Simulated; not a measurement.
# Charge state +1 of V_Mg in MgH2 (Pbcn), part 2 of 2

One charge state (+1) of a vacancy in MgH2 (Pbcn), run in a cell of 72 host atoms with 1 Mg taken out.

Plane-wave PAW DFT, PBEsol; relaxation and single points of a defect supercell at fixed charge in a uniform background.

So far: Set-up; Geometry, PBEsol.

## 2. Geometry, PBEsol (continued)

Level of this step: plane-wave PAW DFT, PBEsol; relaxation of all atoms of a defect supercell at fixed charge in a uniform background.

Relaxation path (22 of 25):

```
step  energy less that of the first step (eV)  largest force component (eV/Å)
   1                                   0.0000                          0.6490
   2                                  -0.5280                          0.2256
   3                                  -0.6834                          0.1809
   4                                  -0.7687                          0.2118
   6                                  -1.2559                          1.3548
   7                                  -2.3187                          3.1862
   8                                  -3.4052                          0.6633
   9                                  -4.1112                          1.0235
  10                                  -4.5636                          0.2696
  11                                  -4.7349                          0.4542
  12                                  -4.8574                          0.2362
  14                                  -5.0279                          0.2156
  15                                  -5.0659                          0.4583
  16                                  -5.0922                          0.2524
  17                                  -5.1098                          0.6110
  18                                  -5.1209                          0.5779
  19                                  -5.0499                          0.3307
  20                                  -5.1373                          0.1506
  22                                  -5.0625                          0.3090
  23                                  -5.1346                          0.1238
  24                                  -5.1405                          0.0123
  25                                  -5.1407                          0.0092
```

Relaxation steps 19, 22, 23 were tried and not accepted.

The atoms that moved most (Å, from the sites as typed, ahead of the random displacement, the mean shift of all atoms taken out):

```
atom      dx      dy      dz  length
 H58   0.473   1.948  -0.174   2.012
 H49   0.083   1.970  -0.154   1.978
 H68  -0.479  -0.095   0.135   0.507
 H64   0.056  -0.397   0.200   0.448
Mg41  -0.210   0.322   0.075   0.392
 Mg2   0.250  -0.106  -0.138   0.304
 H70  -0.174  -0.202  -0.130   0.296
 H26   0.040  -0.239   0.101   0.262
```

The largest force component ends at 0.0092 eV/Å, within the tolerance of 0.02 eV/Å. The energy fell by 5.14 eV, counted from the randomly displaced start.

The atoms nearest to the centre after the run:

```
atom  distance (Å)
 H58         1.245
 H49         1.391
 H64         1.548
 H68         1.647
 H26         1.944
 H70         1.979
 H52         2.981
 H21         2.983
Mg38         2.993
```

Among the atoms that came to bonding distance: H64–H58 0.79 Å (from 2.70); H68–H49 0.79 Å (from 2.70).

## 3. Levels and charges at this geometry

Defect states can disperse in a cell of this size, so the energy is taken again at a 2×2×2 shifted mesh, on the relaxed structure. This run also reports how far each state near the gap is spread, and the spin density at the nuclei.

The sampling is now a 2×2×2 shifted mesh.

Contents of qp1_M1.point/input.yaml:

```yaml
crystal:
  checkpoint: "../qp1_M1.relax.run"
  host: checkpoint
total_charge: 1
basis:
  ecutwfc: 420
  xc_grid: 2
hamiltonian:
  xc: pbesol
kpoints:
  mp_grid: { grid: [2, 2, 2], shift: [0.5, 0.5, 0.5] }
magnetization:
  spin_polarized: true
  initial_magnetization: 1
  spin_locking: { lock_magnetization: hard }
scf:
  occupations: { method: fermi_dirac, width: 0.01 }
  max_iter: 60
output:
  forces: true
  eigenvalues: true
  charged_corrections:
    epsilon: [4.23, 4.33, 4.34]
    static_epsilon: [11.82, 11.4, 11.83]
    defect_position: [0.556157, 0.612315, 0.625]
  eigenstates: { localisation: true }
  populations: true
  efg: {}
checkpoint:
  read: "../qp1_M1.relax.run"
  write: "../qp1_M1.point.run"
  compress: false
  write_wavefunctions: false
  write_every: 100000
```

Run with:

```bash
$ dft run input.yaml --threads 4 --pin off --max-ram 6594MiB --backend cpu --events-out ev --progress --plain --runs-dir out
```

Numbers of over 12 decimals in the logs are rounded to 6 here.

The program printed:

```text
[...]
crystal.checkpoint: the structure is that of <dir>, a `relax` run, at its step 25: its result, under pbesol at a charge of 1 e; 71 atoms read, 0 with a starting moment; crystal.structure_sha256 for this input is
[...]
Crystal: 71 atoms, lattice volume = 709.006 Å³
Basis set: ecut = 420 eV, 13899 PW (Γ), exchange–correlation on 144×96×144 points (8 copies of the dense FFT grid, shifted against one another)
Bands: 210, of which v1, the nominal top of the filled ones, is band 139 counted from 1 (138 counted from 0)
Symmetry: 1 space group operations
[...]
k-points: 4 of 8 (time reversal used)
[...]
Starting moments: Σ|m| = 1 μB on 71 of 71 sites; this step starts from the density that it was given
[...]
iter 1 solved again at ethr=1.24e-5 eV; its pass at ethr=3.10e-3 eV (dr2=3.42e-2 eV) is discarded
[...]
SCF iter   7: F=-44741.885348 eV  HF=-44741.885348 eV  |F-HF|=6.91e-10  |Δ(HF+E_count)|=   2.36e-8  Δρ=1.51e-7 (↑1.31e-7 ↓1.51e-7)  dr2=5.59e-10  dr2_m=2.90e-11  M=1.000 μB ∫|m|=1.031 μB  ethr=1.15e-11  ⟨swp⟩=3.0  Hψ=3192  notcnv=0
SCF 1 converged in 7 iterations: F = -44741.885348 eV  dr2 = 5.59e-10
[...]
SCF converged after 7 iterations
Stability checked in part: among states of this total moment the steps that led to this state did not find it unstable. No probe was made; neither looks for a lower state of another moment (fixed_total_moment; see scf.lower_state_search)
Magnetization: 1.0000 μB (139.0000 up, 138.0000 down)
Absolute magnetization: 1.0307 μB (∫|ρ↑−ρ↓|, with the PAW one-centre terms)
[...]
Per-site moments (μB) at R_I (Å): [(0.000360455, 0.789612), (0.00111668, 0.765856), (0.000472042, 0.790205), [... 68 left out ...]
Free energy (F): -44741.885348 eV
[...]
Internal energy: -44741.885348 eV  (E = F + TS)
E sigma→0 (E₀):  -44741.885348 eV
Fermi energy:    4.710303 (↑ 4.844656, ↓ 3.554161) eV
[...]
--- Forces (eV/Å), atoms counted from 1 ---
  atom   1  Mg    -0.02553519    -0.01186747    -0.00533695
  atom   2  Mg    -0.02610139     0.02572690     0.00504584
  [... 18 atoms left out ...]
  atom  21  H     -0.04120161     0.01011846    -0.04183331
  [... 4 atoms left out ...]
  atom  26  H      0.04371252     0.01478306    -0.07116453
  [... 11 atoms left out ...]
  atom  38  Mg     0.05215615    -0.01174630     0.03184226
  [... 2 atoms left out ...]
  atom  41  Mg    -0.07865334     0.05114549     0.07106332
  [... 7 atoms left out ...]
  atom  49  H     -0.08308961     0.13607009     0.01137946
  [... 2 atoms left out ...]
  atom  52  H      0.01569586    -0.04649008     0.02120310
  [... 5 atoms left out ...]
  atom  58  H     -0.16157081     0.12552063     0.04070188
  [... 5 atoms left out ...]
  atom  64  H      0.10772386    -0.12132881    -0.01926373
  [... 3 atoms left out ...]
  atom  68  H      0.07441652    -0.13657562    -0.06421694
  [... 1 atom left out ...]
  atom  70  H     -0.00692741     0.00589587     0.06153179
  [... 1 atom left out ...]
  max |Σ_I F_I| component: 9.31e-6 eV/Å
--- PAW observables at the nuclei: V_zz in 10²¹ V/m², potentials from the cell's mean, atoms counted from 1 ---
  [... 40 lines on atoms farther from the defect left out ...]
  atom  21  H  V_zz =    -0.476206   η = 0.6347   by run symmetry: allowed
            electrostatic potential = -38.407790 V   contact ρ = 2.830637 e/Å³   contact ρ_s (e/Å³): all electrons +0.003886, valence +0.003905
  [... 8 lines on atoms farther from the defect left out ...]
  atom  26  H  V_zz =    +0.456757   η = 0.3983   by run symmetry: allowed
[...]
atom  38  Mg V_zz =    -1.079981   η = 0.8245   by run symmetry: allowed
[...]
atom  41  Mg V_zz =    +1.199519   η = 0.7078   by run symmetry: allowed
[...]
atom  49  H  V_zz =    +2.351134   η = 0.0802   by run symmetry: allowed
[...]
atom  52  H  V_zz =    -0.430916   η = 0.7557   by run symmetry: allowed
[...]
atom  58  H  V_zz =    +2.388499   η = 0.0606   by run symmetry: allowed
[...]
atom  64  H  V_zz =    +2.583078   η = 0.0859   by run symmetry: allowed
[...]
atom  68  H  V_zz =    +2.384881   η = 0.0477   by run symmetry: allowed
[...]
atom  70  H  V_zz =    +0.584229   η = 0.3787   by run symmetry: allowed
[...]
F Makov-Payne    = n/a  (the rows are of the electrons' constant alone; dft place-levels tells what screens the charge)
[...]
--- Band table (eV; the first three rows and the last of 8) ---
[...]
[... further k-points left out ...]
--- Löwdin populations: 71 sites ---
  site symbol       q [e]    m [muB]
     0     Mg      8.5686     0.0013
     1     Mg      8.5903     0.0046
  [... 18 atoms left out ...]
    20      H      1.6598     0.0015
  [... 4 atoms left out ...]
    25      H      1.6103     0.0126
  [... 11 atoms left out ...]
    37     Mg      8.6710     0.1058
  [... 2 atoms left out ...]
    40     Mg      8.7948     0.3012
  [... 7 atoms left out ...]
    48      H      1.0160     0.0213
  [... 2 atoms left out ...]
    51      H      1.6540     0.0117
  [... 5 atoms left out ...]
    57      H      0.9729     0.0041
  [... 5 atoms left out ...]
    63      H      1.0555     0.0046
  [... 3 atoms left out ...]
    67      H      1.0327     0.0244
  [... 1 atom left out ...]
    69      H      1.6296     0.0149
  [... 1 atom left out ...]
  spilling = 0.008273 (of n_electrons = 277.000000)
```

Elapsed: 71 s, on 4 threads of Arm Neoverse V2, shared host; peak memory 3.1 GiB; 4.4 min of CPU time.

The column dr2 measures how far the density is from self-consistency, as an energy; F and HF (Harris–Foulkes) agree once it is small.

Under PBEsol at a 2×2×2 shifted mesh the largest force component on this structure is 0.16 eV/Å, so it isn't at rest in these settings.

States next to the filling edge at the first k-point, on the run's own zero (eigenstates.tsv). The participation number counts the atoms that a state is spread over, of 71; bands count from 0.

```
spin  band  energy (eV)  occupation  participation  largest share on  share
down   132        1.584        1.00           32.1               H36   0.07
down   133        1.609        1.00           28.6               H69   0.09
down   134        1.697        1.00           31.8               H52   0.08
down   135        1.824        1.00           25.9               H70   0.09
down   136        1.872        1.00           25.0               H17   0.09
down   137        1.972        1.00           15.2               H70   0.18
down   138        5.129        0.00           21.3              Mg41   0.15
down   139        5.649        0.00           44.0              Mg40   0.06
down   140        5.940        0.00           61.5              Mg42   0.03
down   141        5.994        0.00           59.8              Mg40   0.04
down   142        6.144        0.00           62.5               H32   0.03
  up   133        1.595        1.00           28.6               H69   0.09
  up   134        1.681        1.00           34.1               H52   0.06
  up   135        1.795        1.00           23.8               H70   0.12
  up   136        1.859        1.00           26.1               H17   0.08
  up   137        1.933        1.00           19.0               H70   0.13
  up   138        4.288        1.00           12.0              Mg41   0.23
  up   139        5.424        0.00           26.0              Mg40   0.11
  up   140        5.869        0.00           67.5               H50   0.02
  up   141        5.932        0.00           61.1               H64   0.03
  up   142        6.051        0.00           65.0               H53   0.02
  up   143        6.338        0.00           66.5               H53   0.02
```

Under PBEsol at the first k-point of a 2×2×2 shifted mesh, the highest filled state is spin up, spread over 12 of 71 atoms, and the lowest empty one, 0.84 eV above it, is spin down, spread over 21 of 71 atoms.

Löwdin populations of the atoms near the centre, and their excess over far atoms of the same element, which can also hold differences between inequivalent host sites (the log counts sites from 0):

```
atom  distance from the centre (Å)  electrons  excess
 H58                          1.25      0.973  -0.693
 H49                          1.39      1.016  -0.650
 H64                          1.55      1.056  -0.611
 H68                          1.65      1.033  -0.634
 H26                          1.94      1.610  -0.056
 H70                          1.98      1.630  -0.037
 H52                          2.98      1.654  -0.012
 H21                          2.98      1.660  -0.006
```

The atoms' spheres hold 0.16 of the 1 μB, none over 0.03 μB.

Contact couplings A = (2/3) μ0 ge μB gN μN ρs / (2S h), for each element's most abundant magnetic isotope:

```
atom  isotope  distance from the centre (Å)  contact spin density (e/Å³)  A (MHz)
Mg41     25Mg                          3.13                         2.73   -110.6
 H68       1H                          1.65                       0.0380     25.2
Mg38     25Mg                          2.99                        0.616    -25.0
 H26       1H                          1.94                       0.0360     23.9
 H70       1H                          1.98                       0.0355     23.5
Mg46     25Mg                          3.30                        0.376    -15.2
 H51       1H                          3.81                       0.0196     13.0
 H71       1H                          3.70                       0.0180     11.9
 H55       1H                          4.53                       0.0152     10.0
 H52       1H                          2.98                       0.0132      8.8
```

From the caveats of place-levels on the PBEsol run of this state at a 2×2×2 shifted mesh, each cut to its opening words:

- charge +1 (1 μB): how wide its charge is, is not read beside other atoms or cores, and a band state would take no correction
- charge +1 (1 μB): its alignment with the host at atomic sites is doubtful: a part of the defect, H at [0.5400, 0.3531, 0.7111], stands 3.12 Å off another part, at or past 2.99 Å [...]
- charge +1 (1 μB): its sublattices stand up to 0.0617 Å off the host's, which by the two runs' forces adds about -0.01 eV to its energy against the host's, and moves the band [...]

## 4. Outcome

```yaml
charge: +1
total_moment: 1.00 μB, locked in the input
energy_gained_in_the_first_finished_relaxation_of_this_state_as_set_up: 5.14 eV, from the randomly displaced start
largest_displacement_from_the_ideal_sites: 2.01 Å
atoms_nearest_to_the_centre: H 1.25, H 1.39, H 1.55, H 1.65, H 1.94, H 1.98 Å
correction_by_place_levels_image_charge_and_alignment_pbesol: -0.10 eV
highest_filled_state_at_the_first_k_point: spin up, spread over 12 of 71 atoms
lowest_empty_state_at_the_first_k_point: 0.84 eV above it, spin down, spread over 21 of 71 atoms
```

In words: At charge +1 the cell relaxes by 5.14 eV from its start (a figure that depends in part on that start) in its first finished relaxation; after the last one (PBEsol) atoms stand up to 2.01 Å from the ideal sites; at the first k-point the highest filled state is spread over 12 of 71 atoms and the lowest empty one lies 0.84 eV above it. place-levels (PBEsol) holds charge +1 at 1 μB (lowest) and 3 μB (2.39 eV over the lowest), and puts (+1/0) at 0.98 eV above the valence top, with a gap of 3.39 eV. The energy fell by 5.141 eV from the randomly displaced start; against the sites as typed, H58 ends farthest off, by 2.01 Å, once the mean shift is taken out. Limits: the images are only 7.0 Å apart; PBEsol makes the gap too small and tends to spread out bound carriers; force components of up to 0.16 eV/Å remain in a run at the final settings.

[Logs are printed without paths, hosts, clocks, repeated set-up lines and the standing remarks that a program may print on its own settings, such as how far it seeks lower states.]

[Hosts, paths, dates, database ids (printed as entryN), source tags and the programs' standing remarks are cut or masked in the printed files.]

[A defect's name tells the site on which it was built; relaxed atoms can leave that site.]

[For some hosts the program warned that the k-mesh of the response run may be too coarse for force constants and the static dielectric constant; such warnings are not shown here.]
